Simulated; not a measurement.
### Relaxing ThSb (Fm-3m) (64 atoms)

The cell holds 64 atoms: 32 Th and 32 Sb. Cell: a = 12.636 Å, b = 12.636 Å, c = 12.636 Å, α = 90.0°, β = 90.0°, γ = 90.0°. It derives from ThSb (Fm-3m), repeated 2×2×2. ThSb, space group Fm-3m, structure from the Crystallography Open Database, 2 x 2 x 2 conventional cells; every coordinate displaced by a Gaussian of 0.04 A; then relaxed.

| Item | Value |
| --- | --- |
| method | Kohn-Sham DFT, PBE, norm-conserving pseudopotentials, plane waves |
| program | unnamed code |
| settings of one run | cutoff 1088.46 eV, 1×1×1 k-mesh, Fermi-Dirac occupations, smearing width 0.05 eV, threads 8, repeats 1×1×1, PAW set nc |
| cost | 3 runs, 45 min in all on 8 threads of Arm Neoverse V2, shared host (the runs of this entry) |
| notes | One k-point samples the zone, so gaps and level spacings can miss the band edges. The program’s warnings: level index not settled. Only the Γ point is sampled, in a cell whose shortest periodic width is 13 Å, which is coarse for a cell with partly filled levels. Spin–orbit coupling is left out, which matters for the levels of the heavy elements. |
| energy change in the relaxation | -20.66 meV/atom |
| r.m.s. displacement | 0.181 Å |
| largest displacement | 0.368 Å |
| free energy per atom | -3598.1529 eV/atom |
| density | 9.318 g/cm³ |
| pressure | 1.914 GPa |
| r.m.s. force component | 0.00446 eV/Å |
| wall time of the 3 DFT runs | 45 min |

Relaxation lowers the energy by 20.7 meV/atom and moves atoms by 0.18 Å r.m.s.; the r.m.s. force component goes from 0.35 to 0.0045 eV/Å. By the final cutoffs no bond was broken or made. First to last step the energy falls by 1.323 eV; the largest move, 0.37 Å, is that of Th2.

[Hosts, paths, dates, database ids (printed as entryN), source tags and the programs' standing remarks are cut or masked in the printed files.]
